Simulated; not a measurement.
## Ge (Fd-3m, 2 atoms in the cell): mode 4 against volume, fitted and tested on a withheld row

System: Ge (Fd-3m, 2 atoms in the cell), 2 Ge in the cell. From the study “Ge (Fd-3m, 2 atoms in the cell): zone-centre modes under pressure”.

Method: DFT PBEsol, scalar-relativistic, plane waves, PAW; PAW set soft_1. Settings shared by all rows: cutoff 420 eV, Gaussian occupations. At volume ratio 1.04 and 1.06 the gap on the mesh is under 0.05 eV, where mesh and smearing no longer suit, so these members are left out. These are harmonic frequencies at zero temperature: anharmonic shifts, linewidths and thermal expansion are left out. The PAW files were made for PBE; the program adapts parts of them to the functional of the run, but their partial waves stay those of PBE, an approximation that was not tested in this session. Only the zone centre was solved, so an instability at another wavevector cannot show here. The k mesh is shifted off Γ, so the gap on the mesh misses a band edge that lies there.

Each mode is tracked from rest by its pattern, and modes that stay within 0.3 cm⁻¹ of each other stand once; members with a gap under 0.05 eV are left out; shape and atoms are relaxed in each cell where symmetry leaves them free; all runs use 12×12×12 k points and Gaussian smearing of 0.015 eV.

Results; the value marked ? is withheld:

```
volume (Å³/atom)  mode 4 (cm⁻¹)
          20.567         322.62
          21.024              ?
          21.481         308.32
          21.938         301.53
          22.395         294.97
          22.624         291.75
          22.852         288.59
          23.309         282.37
```

Q: What mode 4 should the row at volume = 21.024 Å³/atom hold? Fit a suitable law to the other rows.

**Law.** A mode obeys ln ω = const − γ ln V where its Grüneisen parameter γ is constant; over this range γ drifts, so a cubic in u = ln(V/22.395) is fitted. In symbols, ln ω = c0 + c1 u + c2 u² + c3 u³, with mode 4 in cm⁻¹.

**Fit.** Least squares on 7 rows gives c0 = 5.68689, c1 = -1.0747, c2 = -0.38078 and c3 = -1.3957.

```csv
volume (Å³/atom),ln ω,computed,fit,computed − fit
20.567,5.7765,322.62,322.628,-0.008
21.481,5.7311,308.32,308.312,0.008
21.938,5.7089,301.53,301.539,-0.009
22.395,5.6869,294.97,294.975,-0.005
22.624,5.6759,291.75,291.755,-0.005
22.852,5.6650,288.59,288.592,-0.002
23.309,5.6432,282.37,282.365,0.005
```

At u = 0 the slope gives γ = −c1 = 1.07, and γ changes by −2 c2 = 0.762 per unit of ln V.

**Prediction.** At volume = 21.024 Å³/atom, the fit gives ln ω = 5.7536, so the law predicts 315.328 cm⁻¹. The computed value is 315.35 cm⁻¹, 0.022 above the prediction (under 0.1 % of it). The row lies between fitted rows, so this is an interpolation.

Wall times in the study that this comes from, which may hold more runs than are used here (PBEsol, Ge, 2 atoms, cutoff 420 eV), all on 4 threads of Arm Neoverse N1, shared host:

| run | k-mesh | runs | wall time |
| --- | --- | --- | --- |
| cell relaxation | 14×14×14 | 1 | 9.9 s |
| cell relaxation | 12×12×12 | 8 | 8.4 to 13 s each |
| DFPT phonons | 12×12×12 | 8 | 32 to 36 s each |

[Logs are printed without paths, hosts, clocks, repeated set-up lines and the standing remarks that a program may print on its own settings, such as how far it seeks lower states.]

[Hosts, paths, dates, database ids (printed as entryN), source tags and the programs' standing remarks are cut or masked in the printed files.]
